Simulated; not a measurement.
# Charge state −1 of Sn_N in AlGaN2 (P3m1), part 2 of 3

How does the lattice of AlGaN2 (P3m1) respond to Sn_N at charge −1, and which states lie at the filling edge? The model is a cell of 32 host atoms with 1 N taken out and 1 Sn put in.

Plane-wave PAW DFT, PBEsol; relaxation and single points of a defect supercell at fixed charge in a uniform background.

So far: Starting point; Relaxation, PBEsol.

### 3. Levels and charges at this geometry

Level of this step: plane-wave PAW DFT, PBEsol; single point of a charged defect supercell on the structure relaxed with PBEsol; PAW set soft_1.

This run also reports how far each state near the gap is spread.

File qm1.point/input.yaml:

```yaml
crystal:
  checkpoint: "../qm1.relax.run"
  host: checkpoint
total_charge: -1
basis:
  ecutwfc: 420
  xc_grid: 2
hamiltonian:
  xc: pbesol
  pseudopotentials: { kind: paw, paw: { folder: soft_1 }, xc_functional: pbe }
kpoints:
  mp_grid: { grid: [2, 2, 2], shift: [0.5, 0.5, 0.5] }
scf:
  occupations: { method: fixed }
  max_iter: 100
output:
  forces: true
  eigenvalues: true
  charged_corrections:
    epsilon: [5.11, 5.11, 5.28]
    static_epsilon: [9.1, 9.1, 10.27]
    defect_position: [0.5, 0.5, 0.313566]
  eigenstates: { localisation: true }
  populations: true
  band_densities: [{ bands: [v1, v1] }, { bands: [c1, c1] }]
  write_density: true
  write_potential: true
  volumetric_format: npy
checkpoint:
  read: "../qm1.relax.run"
  write: "../qm1.point.run"
  compress: false
  write_wavefunctions: false
  write_every: 100000
```

On the command line:

```console
$ dft run input.yaml --threads 4 --pin off --max-ram 15073MiB --backend cpu --events-out ev --progress --plain --runs-dir out
```

Numbers of over 12 decimals in the logs are rounded to 6 here.

The log of the run:

```text
[...]
crystal.checkpoint: the structure is that of <dir>, a `relax` run, at its step 8: its result, under pbesol at a charge of -1 e; 32 atoms read, 0 with a starting moment; crystal.structure_sha256 for this input is
[...]
Crystal: 32 atoms, lattice volume = 349.598 Å³
Basis set: ecut = 420 eV, 6779 PW (Γ), exchange–correlation on 90×90×144 points (8 copies of the dense FFT grid, shifted against one another)
Bands: 141, of which v1, the nominal top of the filled ones, is band 109 counted from 1 (108 counted from 0)
Symmetry: 1 space group operations
[...]
k-points: 4 of 8 (time reversal used)
[...]
SCF iter   1: F=—  HF=-45779.991984 eV  |F-HF|=—  |Δ(HF+E_count)|=         —  Δρ=3.10e-6  dr2=3.42e-8  ethr=4.96e-11  ⟨swp⟩=3.0  Hψ=1387  notcnv=0
[...]
SCF iter   2: F=-45779.991984 eV  HF=-45779.991984 eV  |F-HF|=2.98e-9  |Δ(HF+E_count)|=   1.04e-8  Δρ=1.10e-6  dr2=6.19e-9  ethr=1.57e-11  ⟨swp⟩=7.0  Hψ=2934  notcnv=0
SCF 1 converged in 2 iterations: F = -45779.991984 eV  dr2 = 6.19e-9
[...]
SCF converged after 2 iterations
Free energy (F): -45779.991984 eV
[...]
Internal energy: -45779.991984 eV  (E = F + TS)
E sigma→0 (E₀):  -45779.991984 eV
Fermi energy:    12.327204 eV
[...]
--- Forces (eV/Å), atoms counted from 1 ---
  atom   1  Al    -0.00280630     0.00189752     0.00051752
  atom   2  Ga     0.00195814    -0.00357566     0.00230664
  [... 1 atom left out ...]
  atom   4  N      0.00478831    -0.00102382    -0.00880768
  [... 2 atoms left out ...]
  atom   7  N      0.00112829     0.00142927    -0.00047711
  [... 2 atoms left out ...]
  atom  10  Ga    -0.00474919     0.00095711     0.00041794
  [... 1 atom left out ...]
  atom  12  N     -0.00031365     0.00237729    -0.00422730
  [... 7 atoms left out ...]
  atom  20  N     -0.00429663    -0.00184493    -0.00356138
  [... 4 atoms left out ...]
  atom  25  Al    -0.00120637    -0.00218349     0.00607012
  atom  26  Ga     0.00350721     0.00303077     0.00132535
  [... 1 atom left out ...]
  atom  28  Sn     0.00142969     0.00092937    -0.00380661
  atom  29  Al     0.00005068     0.00065966    -0.00169690
  [... 3 atoms left out ...]
  max |Σ_I F_I| component: 5.14e-5 eV/Å
[...]
F Makov-Payne    = n/a  (the rows are of the electrons' constant alone; dft place-levels tells what screens the charge)
[...]
--- Band table (eV) ---
[...]
[... further k-points left out ...]
--- Löwdin populations: 32 sites ---
  site symbol       q [e]
     0     Al      1.9434
     1     Ga     12.5819
  [... 1 atom left out ...]
     3      N      5.8224
  [... 2 atoms left out ...]
     6      N      5.9418
  [... 2 atoms left out ...]
     9     Ga     12.5840
  [... 1 atom left out ...]
    11      N      5.8279
  [... 7 atoms left out ...]
    19      N      5.8277
  [... 4 atoms left out ...]
    24     Al      2.1332
    25     Ga     12.5814
  [... 1 atom left out ...]
    27     Sn     14.1184
    28     Al      1.9294
  [... 3 atoms left out ...]
  spilling = 0.003677 (of n_electrons = 218.000000)
--- Band densities, each state counted as filled ---
  window                                       electrons  max residual (eV)  cut levels
  bands: [v1, v1]                               2.000000             1.8e-9           0
  bands: [c1, c1]                               2.000000             6.6e-5           0
```

Run time: 4.3 s. Hardware: 4 threads of Intel Xeon Platinum 8375C at 2.90GHz (Ice Lake), shared host; peak memory 1.2 GiB; 15 s of CPU time.

From eigenstates.tsv, first k-point; energies on the run's zero. The participation number counts the atoms that a state is spread over, of 32; bands count from 0.

```
spin  band  energy (eV)  occupation  participation  largest share on  share
both   103        8.234        2.00           12.0               N15   0.19
both   104        8.366        2.00           12.0                N4   0.22
both   105        8.430        2.00           17.2                N4   0.12
both   106       10.471        2.00            7.5              Sn28   0.28
both   107       10.859        2.00            9.2              Sn28   0.27
both   108       11.496        2.00            6.8              Sn28   0.28
both   109       13.435        0.00           15.0               Ga2   0.11
both   110       14.078        0.00           23.5               Al9   0.08
both   111       14.365        0.00           27.0              Ga22   0.07
both   112       14.462        0.00           27.8              Ga30   0.06
both   113       14.785        0.00           25.7               N32   0.08
```

Under PBEsol at the first k-point of a 2×2×2 shifted mesh, the highest filled state is spread over 7 of 32 atoms, and the lowest empty one, 1.94 eV above it, is spread over 15 of 32 atoms.

Valence electrons by atom (Löwdin), nearest atoms first, with the excess over far atoms of the same element, which can also hold differences between inequivalent host sites (the log counts sites from 0):

```
atom  distance from the centre (Å)  electrons  excess
Sn28                          0.25     14.118       -
Ga10                          2.16     12.584   0.333
 Ga2                          2.16     12.582   0.330
Ga26                          2.17     12.581   0.330
Al25                          2.56      2.133   0.197
 N20                          3.14      5.828  -0.046
  N4                          3.15      5.822  -0.052
 N12                          3.15      5.828  -0.046
```

Smooth density of the highest filled band in the ac plane at fractional y = 0.500, through the centre, with atoms of Al and N and Sn within 0.45 Å of it.

Ten steps, logarithmic in the rise over the least value, from '0' (0.00 Å⁻³) to '9' (0.22 Å⁻³), each cell a mean:
```
00000000000000000
00000000000000000
00000000000000000
11000000000000011
22000000000000012
10000000000000001
00000000000000000
00000000000000000
00000000000000000
00001000000110000
00000100000010000
00001111001100000
01122333013321100
01234554024543210
23335665445654333
67546766776765467
89646775656775579
66446775236775457
22346664135665322
01234543114554310
00122321002222100
00000000000000000
00001100000010000
00000100000000000
```
Columns run along a (6.3 Å), rows up along c (10.2 Å). Atoms in or near the plane, at fractional coordinates: Al at (0.00, 0.50), N at (0.00, 0.31), Al at (0.00, 0.99), N at (0.99, 0.81), Al at (0.50, 0.56), Sn at (0.50, 0.34), Al at (0.50, 0.00), N at (0.50, 0.81).

Smooth density of the lowest empty band in the ac plane at fractional y = 0.500, through the centre, with atoms of Al and N and Sn within 0.45 Å of it.

Values in units of 1e-2 Å⁻³, 13 rows by 16 columns, each cell a mean:
```
0.0 0.1 0.2 0.5 0.9 1.4 1.2 0.5 0.2 0.7 1.1 0.9 0.6 0.3 0.1 0.0
1.0 0.4 0.2 0.4 0.6 0.4 0.4 1.3 1.7 0.8 0.3 0.4 0.4 0.2 0.2 0.7
2.2 1.1 0.1 0.2 0.3 0.2 1.3 4.9 5.7 3.4 0.5 0.2 0.3 0.1 0.5 2.0
0.2 0.1 0.1 0.2 0.3 0.3 0.3 0.4 0.5 0.5 0.4 0.5 0.4 0.2 0.1 0.2
0.0 0.0 0.0 0.1 0.1 0.2 0.4 0.5 0.6 0.6 0.4 0.2 0.1 0.1 0.1 0.0
0.0 0.1 0.0 0.0 0.0 0.0 0.1 0.0 0.1 0.1 0.1 0.0 0.0 0.0 0.0 0.0
0.2 0.2 0.3 0.1 0.1 0.0 0.1 0.1 0.1 0.1 0.1 0.1 0.1 0.1 0.2 0.2
1.0 0.8 0.4 0.2 0.1 0.1 0.1 0.1 0.1 0.1 0.1 0.1 0.1 0.2 0.5 0.8
3.9 1.8 0.4 0.1 0.1 0.1 0.1 0.2 0.2 0.1 0.1 0.1 0.1 0.2 0.9 2.5
9.9 3.5 0.5 0.1 0.1 0.2 0.1 0.1 0.1 0.1 0.1 0.1 0.1 0.2 1.4 6.5
0.3 0.3 0.2 0.1 0.1 0.1 0.1 0.1 0.1 0.1 0.1 0.1 0.2 0.3 0.3 0.3
0.6 0.4 0.1 0.1 0.1 0.0 0.0 0.1 0.1 0.1 0.0 0.0 0.1 0.1 0.2 0.5
0.1 0.1 0.0 0.1 0.2 0.5 0.5 0.2 0.1 0.3 0.5 0.3 0.1 0.0 0.0 0.1
```
Columns run along a (6.3 Å), rows up along c (10.2 Å). Atoms in or near the plane, at fractional coordinates: Al at (0.00, 0.50), N at (0.00, 0.31), Al at (0.00, 0.99), N at (0.99, 0.81), Al at (0.50, 0.56), Sn at (0.50, 0.34), Al at (0.50, 0.00), N at (0.50, 0.81).

Valence density in the ac plane at fractional y = 0.500, through the centre, with atoms of Al and N and Sn within 0.45 Å of it. It is the smooth field of the valence electrons, not physical close to the nuclei.

Values in e/Å³, 13 rows by 16 columns, each cell a mean:
```
 0  0  0  0  0  0  0  0  0  0  0  0  0  0  0  0
 2  1  0  0  0  0  1  1  2  1  0  0  0  0  1  2
 3  2  1  0  0  0  1  3  3  2  1  0  0  0  1  3
 1  0  0  0  0  0  0  1  1  1  0  0  0  0  0  1
 0  0  0  0  0  0  0  0  0  0  0  0  0  0  0  0
 0  0  0  0  0  0  0  0  0  0  0  0  0  0  0  0
 0  0  0  0  0  0  0  0  0  0  0  0  0  0  0  0
 1  0  0  0  0  0  1  2  3  1  0  0  0  0  0  0
 3  2  0  0  0  0  2  8 10  5  1  0  0  0  1  3
 2  1  0  0  0  0  1  2  2  1  0  0  0  0  1  2
 0  0  0  0  0  0  0  0  0  0  0  0  0  0  0  0
 0  0  0  0  0  0  0  0  0  0  0  0  0  0  0  0
 0  0  0  0  0  0  0  0  0  0  0  0  0  0  0  0
```
Columns run along a (6.3 Å), rows up along c (10.2 Å). Atoms in or near the plane, at fractional coordinates: Al at (0.00, 0.50), N at (0.00, 0.31), Al at (0.00, 0.99), N at (0.99, 0.81), Al at (0.50, 0.56), Sn at (0.50, 0.34), Al at (0.50, 0.00), N at (0.50, 0.81).

### 4. Single point

File qm1.s1/input.yaml:

```yaml
crystal:
  checkpoint: "../qm1.relax.run"
  host: checkpoint
total_charge: -1
basis:
  ecutwfc: 420
  xc_grid: 2
  ecutrho_ratio: 6
hamiltonian:
  xc: pbesol
  pseudopotentials: { kind: paw, paw: { folder: soft_1 }, xc_functional: pbe }
kpoints:
  mp_grid: { grid: [2, 2, 2], shift: [0.5, 0.5, 0.5] }
scf:
  occupations: { method: fixed }
  max_iter: 100
output:
  forces: true
  eigenvalues: true
  charged_corrections:
    epsilon: [5.11, 5.11, 5.28]
    static_epsilon: [9.1, 9.1, 10.27]
    defect_position: [0.5, 0.5, 0.313566]
checkpoint:
  write: "../qm1.s1.run"
  compress: false
  write_wavefunctions: false
  write_every: 100000
```

The log of the run:

```text
[...]
Crystal: 32 atoms, lattice volume = 349.598 Å³
Basis set: ecut = 420 eV, 6779 PW (Γ), exchange–correlation on 108×108×180 points (8 copies of the dense FFT grid, shifted against one another)
Bands: 141, of which v1, the nominal top of the filled ones, is band 109 counted from 1 (108 counted from 0)
Symmetry: 1 space group operations
[...]
k-points: 4 of 8 (time reversal used)
[...]
SCF iter   1: F=—  HF=-45794.630426 eV  |F-HF|=—  |Δ(HF+E_count)|=         —  Δρ=1.03e-1  dr2=4.71e1  ethr=3.10e-3  ⟨swp⟩=5.0  Hψ=1818  notcnv=0  defer=116
[...]
SCF iter   3: F=—  HF=-45780.335863 eV  |F-HF|=—  |Δ(HF+E_count)|=    2.05e0  Δρ=1.67e-2  dr2=1.22e0  ethr=3.10e-3  ⟨swp⟩=2.0  Hψ=615  notcnv=0  defer=58
[...]
E sigma→0 (E₀):  -45779.991938 eV
Fermi energy:    12.327183 eV
[...]
--- Forces (eV/Å), atoms counted from 1 ---
  atom   1  Al    -0.00280101     0.00189467     0.00048075
  atom   2  Ga     0.00196595    -0.00360273     0.00228805
  [... 1 atom left out ...]
  atom   4  N      0.00476997    -0.00101634    -0.00879482
  [... 2 atoms left out ...]
  atom   7  N      0.00112750     0.00140208    -0.00050613
  [... 2 atoms left out ...]
  atom  10  Ga    -0.00477585     0.00097322     0.00040267
  [... 1 atom left out ...]
  atom  12  N     -0.00031406     0.00236198    -0.00422010
  [... 7 atoms left out ...]
  atom  20  N     -0.00428343    -0.00183512    -0.00355857
  [... 4 atoms left out ...]
  atom  25  Al    -0.00120408    -0.00218659     0.00608582
  atom  26  Ga     0.00353403     0.00304600     0.00130611
  [... 1 atom left out ...]
  atom  28  Sn     0.00142897     0.00092825    -0.00376848
  atom  29  Al     0.00005063     0.00065932    -0.00163111
  [... 3 atoms left out ...]
  max |Σ_I F_I| component: 1.17e-4 eV/Å
[...]
--- Band table (eV) ---
[...]
[... further k-points left out ...]
[key lines of the parts left out:]
SCF converged after 11 iterations
Free energy (F): -45779.991938 eV
```

Wall time 8.4 s (4 threads); peak memory 1.4 GiB.

In the SCF lines HF is the Harris–Foulkes energy and dr2 the Hartree energy of the density residual, in eV; the loop may stop once dr2 is under the threshold and the program's other checks hold. Hψ counts applications of the Hamiltonian.

### 5. Single point

qm1.s2/input.yaml, as its differences from qm1.s1/input.yaml of step 4:

```diff
@@ -7,3 +7,2 @@
   xc_grid: 2
-  ecutrho_ratio: 6
 hamiltonian:
@@ -16,2 +15,3 @@
   max_iter: 100
+  convergence: { dr2_threshold: 0.0001 }
 output:
@@ -24,3 +24,3 @@
 checkpoint:
-  write: "../qm1.s1.run"
+  write: "../qm1.s2.run"
   compress: false
```

The log of the run:

```text
[...]
Warning: scf.convergence.dr2_threshold = 1e-4 eV is looser than this run's default, which is 1e-7 eV or tighter. The error in the forces grows as the threshold's square root, so leave the key out unless less accurate forces are enough
[...]
Crystal: 32 atoms, lattice volume = 349.598 Å³
Basis set: ecut = 420 eV, 6779 PW (Γ), exchange–correlation on 90×90×144 points (8 copies of the dense FFT grid, shifted against one another)
Bands: 141, of which v1, the nominal top of the filled ones, is band 109 counted from 1 (108 counted from 0)
Symmetry: 1 space group operations
[...]
k-points: 4 of 8 (time reversal used)
[...]
SCF iter   1: F=—  HF=-45794.629566 eV  |F-HF|=—  |Δ(HF+E_count)|=         —  Δρ=1.03e-1  dr2=4.71e1  ethr=3.10e-3  ⟨swp⟩=5.0  Hψ=1818  notcnv=0  defer=116
[...]
SCF iter   8: F=-45779.991970 eV  HF=-45779.991985 eV  |F-HF|=1.48e-5  |Δ(HF+E_count)|=   4.35e-5  Δρ=8.28e-5  dr2=2.36e-5  ethr=4.59e-8  ⟨swp⟩=11.8  Hψ=2709  notcnv=0
SCF 1 converged in 8 iterations: F = -45779.991970 eV  dr2 = 2.36e-5
[...]
SCF converged after 8 iterations
Free energy (F): -45779.991970 eV
[...]
Internal energy: -45779.991970 eV  (E = F + TS)
E sigma→0 (E₀):  -45779.991970 eV
Fermi energy:    12.325717 eV
[...]
--- Forces (eV/Å), atoms counted from 1 ---
  atom   1  Al    -0.00249805     0.00171536     0.00072884
  atom   2  Ga     0.00198064    -0.00346247     0.00266139
  [... 1 atom left out ...]
  atom   4  N      0.00482286    -0.00103719    -0.00882101
  [... 2 atoms left out ...]
  atom   7  N      0.00111204     0.00130808    -0.00095590
  [... 2 atoms left out ...]
  atom  10  Ga    -0.00467645     0.00091070     0.00080864
  [... 1 atom left out ...]
  atom  12  N     -0.00031431     0.00245850    -0.00431941
  [... 7 atoms left out ...]
  atom  20  N     -0.00436886    -0.00188807    -0.00365745
  [... 4 atoms left out ...]
  atom  25  Al    -0.00119302    -0.00219159     0.00688355
  atom  26  Ga     0.00342864     0.00296489     0.00168014
  [... 1 atom left out ...]
  atom  28  Sn     0.00143019     0.00093176    -0.00403320
  atom  29  Al     0.00004967     0.00066119    -0.00156736
  [... 3 atoms left out ...]
  max |Σ_I F_I| component: 3.42e-5 eV/Å
[...]
--- Band table (eV) ---
[...]
[... further k-points left out ...]
```

Elapsed: 7.4 s, on 4 threads; peak memory 1.2 GiB.

### 6. Single point

qm1.s4/input.yaml, as its differences from qm1.s2/input.yaml of step 5:

```diff
@@ -7,2 +7,3 @@
   xc_grid: 2
+  ecutrho_ratio: 9
 hamiltonian:
@@ -15,3 +16,2 @@
   max_iter: 100
-  convergence: { dr2_threshold: 0.0001 }
 output:
@@ -24,3 +24,3 @@
 checkpoint:
-  write: "../qm1.s2.run"
+  write: "../qm1.s4.run"
   compress: false
```

The log of the run:

```text
[...]
Crystal: 32 atoms, lattice volume = 349.598 Å³
Basis set: ecut = 420 eV, 6779 PW (Γ), exchange–correlation on 128×128×216 points (8 copies of the dense FFT grid, shifted against one another)
Bands: 141, of which v1, the nominal top of the filled ones, is band 109 counted from 1 (108 counted from 0)
Symmetry: 1 space group operations
[...]
k-points: 4 of 8 (time reversal used)
[...]
SCF iter   1: F=—  HF=-45794.630307 eV  |F-HF|=—  |Δ(HF+E_count)|=         —  Δρ=1.03e-1  dr2=4.71e1  ethr=3.10e-3  ⟨swp⟩=5.0  Hψ=1818  notcnv=0  defer=116
[...]
SCF iter  11: F=-45779.991911 eV  HF=-45779.991911 eV  |F-HF|=8.66e-8  |Δ(HF+E_count)|=   3.33e-8  Δρ=5.39e-6  dr2=9.00e-8  ethr=4.59e-11  ⟨swp⟩=14.2  Hψ=2659  notcnv=0
SCF 1 converged in 11 iterations: F = -45779.991911 eV  dr2 = 9.00e-8
[...]
SCF converged after 11 iterations
Free energy (F): -45779.991911 eV
[...]
Internal energy: -45779.991911 eV  (E = F + TS)
E sigma→0 (E₀):  -45779.991911 eV
Fermi energy:    12.327183 eV
[...]
--- Forces (eV/Å), atoms counted from 1 ---
  atom   1  Al    -0.00280154     0.00189512     0.00048102
  atom   2  Ga     0.00196606    -0.00360291     0.00228787
  [... 1 atom left out ...]
  atom   4  N      0.00476996    -0.00101632    -0.00879494
  [... 2 atoms left out ...]
  atom   7  N      0.00112755     0.00140211    -0.00050650
  [... 2 atoms left out ...]
  atom  10  Ga    -0.00477615     0.00097332     0.00040248
  [... 1 atom left out ...]
  atom  12  N     -0.00031403     0.00236180    -0.00422029
  [... 7 atoms left out ...]
  atom  20  N     -0.00428325    -0.00183504    -0.00355879
  [... 4 atoms left out ...]
  atom  25  Al    -0.00120379    -0.00218690     0.00608610
  atom  26  Ga     0.00353430     0.00304605     0.00130576
  [... 1 atom left out ...]
  atom  28  Sn     0.00142900     0.00092798    -0.00376834
  atom  29  Al     0.00005070     0.00065928    -0.00163045
  [... 3 atoms left out ...]
  max |Σ_I F_I| component: 1.16e-4 eV/Å
[...]
--- Band table (eV) ---
[...]
[... further k-points left out ...]
```

The job ended after 8.1 s (4 threads; peak memory 1.5 GiB).

(Continued in part 3 of 3.)

[Logs are printed without paths, hosts, clocks, repeated set-up lines and the standing remarks that a program may print on its own settings, such as how far it seeks lower states.]

[Hosts, paths, dates, database ids (printed as entryN), source tags and the programs' standing remarks are cut or masked in the printed files.]

[A defect's name tells the site on which it was built; relaxed atoms can leave that site.]

[For some hosts the program warned that the k-mesh of the response run may be too coarse for force constants and the static dielectric constant; such warnings are not shown here.]
